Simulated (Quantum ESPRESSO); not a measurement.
## GaN: band edges against volume

How do the gap and the masses of GaN follow its volume? The cell was relaxed beforehand at this level; its volume lies 0.7 % under that of the starting entry.

Main program and level: Quantum ESPRESSO 7.5; DFT PBEsol, scalar-relativistic, plane waves, GBRV ultrasoft pseudopotentials.

**1. The starting structure**

Symmetry: F-43m, No. 216, cubic system. The conventional cell has a = 4.496 Å, b = 4.496 Å, c = 4.496 Å, α = 90.00°, β = 90.00°, γ = 90.00°. Nearest to Ga lie 4 N at 1.95 Å. Nearest to N lie 4 Ga at 1.95 Å. Farther neighbours and most contacts between anions are not listed.

**2. Ground state**

The ground state of the cell from which the strained cells are made.

scf.in

```
&control
   calculation = 'scf'
   prefix = 'x'
   outdir = './tmp'
   pseudo_dir = './pseudo'
   tprnfor = .true.
   tstress = .true.
/
&system
   ibrav = 0
   nat = 2
   ntyp = 2
   ecutwfc = 45.0
   ecutrho = 270.0
   occupations = 'fixed'
   nbnd = 14
/
&electrons
   conv_thr = 1.0d-12
   mixing_beta = 0.7
   electron_maxstep = 100
/
ATOMIC_SPECIES
 Ga     69.7230  Ga.upf
 N      14.0070  N.upf
CELL_PARAMETERS angstrom
     0.000000000    2.247911640    2.247911640
     2.247911640    0.000000000    2.247911640
     2.247911640    2.247911640    0.000000000
ATOMIC_POSITIONS crystal
 Ga     0.000000000   0.000000000   0.000000000
 N      0.250000000   0.250000000   0.250000000
K_POINTS automatic
 8 8 8 0 0 0
```

The run is started by

```
$ OMP_NUM_THREADS=1 mpirun -n 3 pw.x -nk 3 -in scf.in > scf.out
```

Output:

```text
Program PWSCF v.7.5

     This program is part of the open-source Quantum ESPRESSO suite
     for quantum simulation of materials; please cite
         "P. Giannozzi et al., J. Phys.:Condens. Matter 21 395502 (2009);
         "P. Giannozzi et al., J. Phys.:Condens. Matter 29 465901 (2017);
         "P. Giannozzi et al., J. Chem. Phys. 152 154105 (2020);
     in publications or presentations arising from this work. More details at

     Message from routine setup:
[...]
Total force =     0.000000     Total SCF correction =     0.000000

     Computing stress (Cartesian axis) and pressure

          total   stress  (Ry/bohr**3)                   (kbar)     P=       -0.17
[...]
0.00000000  -0.00000117  -0.00000000            0.00       -0.17       -0.00
   0.00000000  -0.00000000  -0.00000117            0.00       -0.00       -0.17

     Writing all to output data dir ./tmp/x.save/ :
     XML data file, charge density, pseudopotentials, collected wavefunctions

   JOB DONE.
[key lines of the parts left out:]
!    total energy              =    -435.16892561 Ry
convergence has been achieved in  13 iterations
```

Elapsed: 5.1 s, on 3 MPI ranks of Intel Xeon at 2.80GHz (Skylake/Cascade Lake), shared host; peak memory 0.08 GiB; 15 s of CPU time.

Numbers from this step:

```yaml
free_energy: -5920.7749 eV
energy_per_atom: -2960.3874 eV
volume_per_atom: 11.36 Å³
pressure: -0.017 GPa
gap_on_the_ground_state_mesh: 1.732 eV
```

At this level the gap is 1.73 eV on the k-mesh of the self-consistent run, which can miss the band edges.

**3. Cell, V/V0 = 1**

The unstrained member of the series.

scf.in, as its differences from that of step 2:

```diff
@@ -14,7 +14,8 @@
    ecutrho = 270.0
-   occupations = 'fixed'
-   nbnd = 14
+   occupations = 'smearing'
+   smearing = 'gaussian'
+   degauss = 0.001
 /
 &electrons
-   conv_thr = 1.0d-12
+   conv_thr = 1.0d-10
    mixing_beta = 0.7
```

Output:

```text
[banner, memory and clock lines left out]
Program PWSCF v.7.5

     Message from routine setup:
     using ibrav=0 with symmetry is DISCOURAGED, use correct ibrav instead

     G-vector sticks info

     bravais-lattice index     =            0
     lattice parameter (alat)  =       6.0075  a.u.
     unit-cell volume          =     153.3078 (a.u.)^3
     number of atoms/cell      =            2
     number of atomic types    =            2
[...]
Total force =     0.000000     Total SCF correction =     0.000000

     Computing stress (Cartesian axis) and pressure

          total   stress  (Ry/bohr**3)                   (kbar)     P=       -0.09
  -0.00000059   0.00000000   0.00000000           -0.09        0.00        0.00
   0.00000000  -0.00000059   0.00000000            0.00       -0.09        0.00
   0.00000000   0.00000000  -0.00000059            0.00        0.00       -0.09

     XML data file, charge density, pseudopotentials, collected wavefunctions
[key lines of the parts left out:]
!    total energy              =    -435.16892561 Ry
the Fermi energy is    11.5738 ev
convergence has been achieved in  10 iterations
```

Elapsed: 4.4 s, on 3 MPI ranks; peak memory 0.08 GiB.

The pressure is -0.01 GPa.

The run ends at a pressure of -0.01 GPa.

**4. Band edges, V/V0 = 1**

The curvature is taken from levels at small steps around each extremum, in 13 directions and at two step lengths.

bands.in

```
&control
  verbosity = 'high'
   calculation = 'bands'
   prefix = 'x'
   outdir = './tmp'
   pseudo_dir = './pseudo'
/
&system
  nbnd = 20
   ibrav = 0
   nat = 2
   ntyp = 2
   ecutwfc = 45.0
   ecutrho = 270.0
   occupations = 'smearing'
   smearing = 'gaussian'
   degauss = 0.001
/
&electrons
  diago_full_acc = .true.
  diago_thr_init = 1.0d-9
   conv_thr = 1.0d-10
   mixing_beta = 0.7
   electron_maxstep = 100
/
ATOMIC_SPECIES
 Ga     69.7230  Ga.upf
 N      14.0070  N.upf
CELL_PARAMETERS angstrom
     0.000000000    2.247911640    2.247911640
     2.247911640    0.000000000    2.247911640
     2.247911640    2.247911640    0.000000000
ATOMIC_POSITIONS crystal
 Ga     0.000000000   0.000000000   0.000000000
 N      0.250000000   0.250000000   0.250000000
K_POINTS crystal
 106
   0.000000000  0.000000000  0.000000000 1
   0.000000000  0.002862130  0.002862130 1
   0.002862130  0.000000000  0.002862130 1
   0.002862130  0.002862130  0.000000000 1
   0.002023832  0.002023832  0.004047663 1
  -0.002023832  0.002023832  0.000000000 1
   0.002023832  0.004047663  0.002023832 1
  -0.002023832  0.000000000  0.002023832 1
      [... 98 more points cut here ...]
```

The run is started by

```
$ OMP_NUM_THREADS=1 mpirun -n 3 pw.x -nk 3 -in bands.in > bands.out
```

Output:

```text
[banner, memory and clock lines left out]
Program PWSCF v.7.5

     Atomic positions and unit cell read from directory:
     ./tmp/x.save/

     Message from routine setup:
     using ibrav=0 with symmetry is DISCOURAGED, use correct ibrav instead

     G-vector sticks info

     bravais-lattice index     =            0
     lattice parameter (alat)  =       6.0075  a.u.
     unit-cell volume          =     153.3078 (a.u.)^3
     number of atoms/cell      =            2
     number of atomic types    =            2
     number of electrons       =        24.00
[...]
28.2961  29.4935  29.5049  29.5049

          k =-0.0000 0.0040 0.0000 (   749 PWs)   bands (ev):

[...]
28.2961  29.4935  29.5049  29.5049

          k =-0.0000-0.0000 0.0040 (   749 PWs)   bands (ev):

[...]
28.2961  29.4935  29.5049  29.5049

     [... levels at further points cut ...]
          k = 0.0088-0.0088-0.0088 (   749 PWs)   bands (ev):

   -81.6767 -81.6767 -81.6767  -5.1726  -2.6007  -2.6007  -2.6004  -2.2664
    -2.2664  10.7933  10.8170  10.8170  12.5722  21.0669  21.0793  21.0793
    28.3071  29.4457  29.4457  29.4922

     XML data file, pseudopotentials, collected wavefunctions
```

The job ended after 6.7 s (3 MPI ranks; peak memory 0.08 GiB).

Principal masses from central differences at 0.008 and 0.03 1/Å; none where several bands meet, where no mass tensor could be fitted or where the gap at the point is too small for a parabola; 0.04 and 0.08 1/Å away from Γ, extrapolated to zero step, since the plane-wave count jumps with k. Band extrema:

```tsv
band	point	k1	k2	k3	valleys in the zone	degeneracy	E - E_VBM (eV)	direct gap there (eV)	m1 (m_e)	m2 (m_e)	m3 (m_e)	DOS mass of one valley (m_e)	conductivity mass (m_e)	non-parabolicity (1/eV)
conduction	Γ	0	0	0	1	1	1.732	1.732	0.157	0.157	0.157	0.157	0.157	-
valence	Γ	0	0	0	1	3	0	1.732	-	-	-	-	-	-
```

The gap is 1.732 eV. Spin–orbit coupling, left out, would remix the top valence bands.

**5. Cell, V/V0 = 0.98**

The volume is imposed; shape and ions relax where symmetry leaves them free.

The cell differs from the one that the last finished run ended in (a 3.179 → 3.158 Å, b 3.179 → 3.158 Å, c 3.179 → 3.158 Å).

scf.in, as its differences from that of step 3:

```diff
@@ -27,5 +27,5 @@
 CELL_PARAMETERS angstrom
-     0.000000000    2.247911640    2.247911640
-     2.247911640    0.000000000    2.247911640
-     2.247911640    2.247911640    0.000000000
+     0.000000000    2.232824530    2.232824530
+     2.232824530    0.000000000    2.232824530
+     2.232824530    2.232824530    0.000000000
 ATOMIC_POSITIONS crystal
```

The run is started by

```
$ OMP_NUM_THREADS=1 mpirun -n 3 pw.x -nk 3 -in scf.in > scf.out
```

Output:

```text
[banner, memory and clock lines left out]
Program PWSCF v.7.5

     Message from routine setup:
     using ibrav=0 with symmetry is DISCOURAGED, use correct ibrav instead

     G-vector sticks info

     bravais-lattice index     =            0
     lattice parameter (alat)  =       5.9672  a.u.
     unit-cell volume          =     150.2417 (a.u.)^3
     number of atoms/cell      =            2
     number of atomic types    =            2
[...]
Total force =     0.000000     Total SCF correction =     0.000000

     Computing stress (Cartesian axis) and pressure

          total   stress  (Ry/bohr**3)                   (kbar)     P=       40.04
   0.00027218  -0.00000000  -0.00000000           40.04       -0.00       -0.00
  -0.00000000   0.00027218  -0.00000000           -0.00       40.04       -0.00
  -0.00000000  -0.00000000   0.00027218           -0.00       -0.00       40.04

     XML data file, charge density, pseudopotentials, collected wavefunctions
[key lines of the parts left out:]
!    total energy              =    -435.16832344 Ry
the Fermi energy is    12.0992 ev
convergence has been achieved in  10 iterations
```

Run time: 4.5 s. Hardware: 3 MPI ranks; peak memory 0.19 GiB; 13 s of CPU time.

The pressure is 4.00 GPa.

The run ends at a pressure of 4.00 GPa.

**6. Band edges, V/V0 = 0.98**

bands.in

```
&control
  verbosity = 'high'
   calculation = 'bands'
   prefix = 'x'
   outdir = './tmp'
   pseudo_dir = './pseudo'
/
&system
  nbnd = 20
   ibrav = 0
   nat = 2
   ntyp = 2
   ecutwfc = 45.0
   ecutrho = 270.0
   occupations = 'smearing'
   smearing = 'gaussian'
   degauss = 0.001
/
&electrons
  diago_full_acc = .true.
  diago_thr_init = 1.0d-9
   conv_thr = 1.0d-10
   mixing_beta = 0.7
   electron_maxstep = 100
/
ATOMIC_SPECIES
 Ga     69.7230  Ga.upf
 N      14.0070  N.upf
CELL_PARAMETERS angstrom
     0.000000000    2.232824530    2.232824530
     2.232824530    0.000000000    2.232824530
     2.232824530    2.232824530    0.000000000
ATOMIC_POSITIONS crystal
 Ga     0.000000000   0.000000000   0.000000000
 N      0.250000000   0.250000000   0.250000000
K_POINTS crystal
 106
   0.000000000  0.000000000  0.000000000 1
   0.000000000  0.002842920  0.002842920 1
   0.002842920  0.000000000  0.002842920 1
   0.002842920  0.002842920  0.000000000 1
   0.002010248  0.002010248  0.004020497 1
  -0.002010248  0.002010248  0.000000000 1
   0.002010248  0.004020497  0.002010248 1
  -0.002010248  0.000000000  0.002010248 1
      [... 98 more points cut here ...]
```

The run is started by

```
$ OMP_NUM_THREADS=1 mpirun -n 3 pw.x -nk 3 -in bands.in > bands.out
```

Output:

```text
[banner, memory and clock lines left out]
Program PWSCF v.7.5

     Atomic positions and unit cell read from directory:
     ./tmp/x.save/

     Message from routine setup:
     using ibrav=0 with symmetry is DISCOURAGED, use correct ibrav instead

     G-vector sticks info

     bravais-lattice index     =            0
     lattice parameter (alat)  =       5.9672  a.u.
     unit-cell volume          =     150.2417 (a.u.)^3
     number of atoms/cell      =            2
     number of atomic types    =            2
     number of electrons       =        24.00
[...]
28.9017  29.9827  29.9939  29.9939

          k = 0.0000 0.0040-0.0000 (   749 PWs)   bands (ev):

[...]
28.9017  29.9827  29.9939  29.9939

          k = 0.0000 0.0000 0.0040 (   749 PWs)   bands (ev):

[...]
28.9017  29.9827  29.9939  29.9939

     [... levels at further points cut ...]
          k = 0.0087-0.0087-0.0087 (   749 PWs)   bands (ev):

   -81.3341 -81.3341 -81.3341  -5.0133  -2.2860  -2.2860  -2.2857  -1.9300
    -1.9300  11.1325  11.1549  11.1549  13.0367  21.5305  21.5428  21.5428
    28.9112  29.9352  29.9352  29.9833

     XML data file, pseudopotentials, collected wavefunctions
```

It took 6.1 s on 3 MPI ranks; peak memory 0.19 GiB.

Principal masses from central differences at 0.008 and 0.03 1/Å; none where several bands meet, where no mass tensor could be fitted or where the gap at the point is too small for a parabola; 0.04 and 0.08 1/Å away from Γ, extrapolated to zero step, since the plane-wave count jumps with k. Band extrema:

```tsv
band	point	k1	k2	k3	valleys in the zone	degeneracy	E - E_VBM (eV)	direct gap there (eV)	m1 (m_e)	m2 (m_e)	m3 (m_e)	DOS mass of one valley (m_e)	conductivity mass (m_e)	non-parabolicity (1/eV)
conduction	Γ	0	0	0	1	1	1.86	1.86	0.167	0.167	0.167	0.167	0.167	-
valence	Γ	0	0	0	1	3	0	1.86	-	-	-	-	-	-
```

The gap is 1.860 eV, +128 meV against the first member of the series.

**7. Cell, V/V0 = 1.02**

The cell differs from the one that the last finished run ended in (a 3.158 → 3.200 Å, b 3.158 → 3.200 Å, c 3.158 → 3.200 Å).

scf.in, as its differences from that of step 5:

```diff
@@ -27,5 +27,5 @@
 CELL_PARAMETERS angstrom
-     0.000000000    2.232824530    2.232824530
-     2.232824530    0.000000000    2.232824530
-     2.232824530    2.232824530    0.000000000
+     0.000000000    2.262798906    2.262798906
+     2.262798906    0.000000000    2.262798906
+     2.262798906    2.262798906    0.000000000
 ATOMIC_POSITIONS crystal
```

The run is started by

```
$ OMP_NUM_THREADS=1 mpirun -n 3 pw.x -nk 3 -in scf.in > scf.out
```

Output:

```text
[banner, memory and clock lines left out]
Program PWSCF v.7.5

     Message from routine setup:
     using ibrav=0 with symmetry is DISCOURAGED, use correct ibrav instead

     G-vector sticks info

     bravais-lattice index     =            0
     lattice parameter (alat)  =       6.0473  a.u.
     unit-cell volume          =     156.3740 (a.u.)^3
     number of atoms/cell      =            2
     number of atomic types    =            2
[...]
Total force =     0.000000     Total SCF correction =     0.000000

     Computing stress (Cartesian axis) and pressure

          total   stress  (Ry/bohr**3)                   (kbar)     P=      -36.34
  -0.00024705   0.00000000  -0.00000000          -36.34        0.00       -0.00
   0.00000000  -0.00024705   0.00000000            0.00      -36.34        0.00
  -0.00000000   0.00000000  -0.00024705           -0.00        0.00      -36.34

     XML data file, charge density, pseudopotentials, collected wavefunctions
[key lines of the parts left out:]
!    total energy              =    -435.16871912 Ry
the Fermi energy is    11.0672 ev
convergence has been achieved in  10 iterations
```

Elapsed: 4.5 s, on 3 MPI ranks; peak memory 0.19 GiB.

The pressure is -3.63 GPa.

The run ends at a pressure of -3.63 GPa.

**8. Band edges, V/V0 = 1.02**

bands.in

```
&control
  verbosity = 'high'
   calculation = 'bands'
   prefix = 'x'
   outdir = './tmp'
   pseudo_dir = './pseudo'
/
&system
  nbnd = 20
   ibrav = 0
   nat = 2
   ntyp = 2
   ecutwfc = 45.0
   ecutrho = 270.0
   occupations = 'smearing'
   smearing = 'gaussian'
   degauss = 0.001
/
&electrons
  diago_full_acc = .true.
  diago_thr_init = 1.0d-9
   conv_thr = 1.0d-10
   mixing_beta = 0.7
   electron_maxstep = 100
/
ATOMIC_SPECIES
 Ga     69.7230  Ga.upf
 N      14.0070  N.upf
CELL_PARAMETERS angstrom
     0.000000000    2.262798906    2.262798906
     2.262798906    0.000000000    2.262798906
     2.262798906    2.262798906    0.000000000
ATOMIC_POSITIONS crystal
 Ga     0.000000000   0.000000000   0.000000000
 N      0.250000000   0.250000000   0.250000000
K_POINTS crystal
 106
   0.000000000  0.000000000  0.000000000 1
   0.000000000  0.002881085  0.002881085 1
   0.002881085  0.000000000  0.002881085 1
   0.002881085  0.002881085  0.000000000 1
   0.002037235  0.002037235  0.004074470 1
  -0.002037235  0.002037235  0.000000000 1
   0.002037235  0.004074470  0.002037235 1
  -0.002037235  0.000000000  0.002037235 1
      [... 98 more points cut here ...]
```

The run is started by

```
$ OMP_NUM_THREADS=1 mpirun -n 3 pw.x -nk 3 -in bands.in > bands.out
```

Output:

```text
[banner, memory and clock lines left out]
Program PWSCF v.7.5

     Atomic positions and unit cell read from directory:
     ./tmp/x.save/

     Message from routine setup:
     using ibrav=0 with symmetry is DISCOURAGED, use correct ibrav instead

     G-vector sticks info

     bravais-lattice index     =            0
     lattice parameter (alat)  =       6.0473  a.u.
     unit-cell volume          =     156.3740 (a.u.)^3
     number of atoms/cell      =            2
     number of atomic types    =            2
     number of electrons       =        24.00
[...]
27.7092  29.0215  29.0332  29.0332

          k = 0.0000 0.0041-0.0000 (   821 PWs)   bands (ev):

[...]
27.7092  29.0215  29.0332  29.0332

          k = 0.0000 0.0000 0.0041 (   821 PWs)   bands (ev):

[...]
27.7092  29.0215  29.0332  29.0332

     [... levels at further points cut ...]
          k = 0.0088-0.0088-0.0088 (   815 PWs)   bands (ev):

   -82.0095 -82.0095 -82.0092  -5.3261  -2.9060  -2.9060  -2.9056  -2.5918
    -2.5918  10.4677  10.4927  10.4927  12.1241  20.6196  20.6320  20.6320
    27.7213  28.9735  28.9735  29.0187

     XML data file, pseudopotentials, collected wavefunctions
```

Wall time 6 s (3 MPI ranks); peak memory 0.19 GiB.

Principal masses from central differences at 0.008 and 0.03 1/Å; none where several bands meet, where no mass tensor could be fitted or where the gap at the point is too small for a parabola; 0.04 and 0.08 1/Å away from Γ, extrapolated to zero step, since the plane-wave count jumps with k. Band extrema:

```tsv
band	point	k1	k2	k3	valleys in the zone	degeneracy	E - E_VBM (eV)	direct gap there (eV)	m1 (m_e)	m2 (m_e)	m3 (m_e)	DOS mass of one valley (m_e)	conductivity mass (m_e)	non-parabolicity (1/eV)
conduction	Γ	0	0	0	1	1	1.607	1.607	0.147	0.147	0.147	0.147	0.147	-
valence	Γ	0	0	0	1	3	0	1.607	-	-	-	-	-	-
```

The gap is 1.607 eV, -125 meV against the first member of the series.

**9. Cell, V/V0 = 0.96**

The cell differs from the one that the last finished run ended in (a 3.200 → 3.136 Å, b 3.200 → 3.136 Å, c 3.200 → 3.136 Å).

scf.in, as its differences from that of step 7:

```diff
@@ -27,5 +27,5 @@
 CELL_PARAMETERS angstrom
-     0.000000000    2.262798906    2.262798906
-     2.262798906    0.000000000    2.262798906
-     2.262798906    2.262798906    0.000000000
+     0.000000000    2.217530731    2.217530731
+     2.217530731    0.000000000    2.217530731
+     2.217530731    2.217530731    0.000000000
 ATOMIC_POSITIONS crystal
```

The run is started by

```
$ OMP_NUM_THREADS=1 mpirun -n 3 pw.x -nk 3 -in scf.in > scf.out
```

Output:

```text
[banner, memory and clock lines left out]
Program PWSCF v.7.5

     Message from routine setup:
     using ibrav=0 with symmetry is DISCOURAGED, use correct ibrav instead

     G-vector sticks info

     bravais-lattice index     =            0
     lattice parameter (alat)  =       5.9263  a.u.
     unit-cell volume          =     147.1755 (a.u.)^3
     number of atoms/cell      =            2
     number of atomic types    =            2
[...]
Total force =     0.000000     Total SCF correction =     0.000000

     Computing stress (Cartesian axis) and pressure

          total   stress  (Ry/bohr**3)                   (kbar)     P=       84.71
   0.00057587   0.00000000  -0.00000000           84.71        0.00       -0.00
   0.00000000   0.00057587  -0.00000000            0.00       84.71       -0.00
  -0.00000000  -0.00000000   0.00057587           -0.00       -0.00       84.71

     XML data file, charge density, pseudopotentials, collected wavefunctions
[key lines of the parts left out:]
!    total energy              =    -435.16685061 Ry
the Fermi energy is    12.6444 ev
convergence has been achieved in  10 iterations
```

It took 4.2 s on 3 MPI ranks; peak memory 0.19 GiB.

The pressure is 8.47 GPa.

The run ends at a pressure of 8.47 GPa.

(Continued in part 2 of 3.)

[Launcher and loader lines and one remark on files are left out of these logs.]

[Logs are printed without paths, hosts, clocks, repeated set-up lines and the standing remarks that a program may print on its own settings, such as how far it seeks lower states.]

[Hosts, paths, dates, database ids (printed as entryN), source tags and the programs' standing remarks are cut or masked in the printed files.]
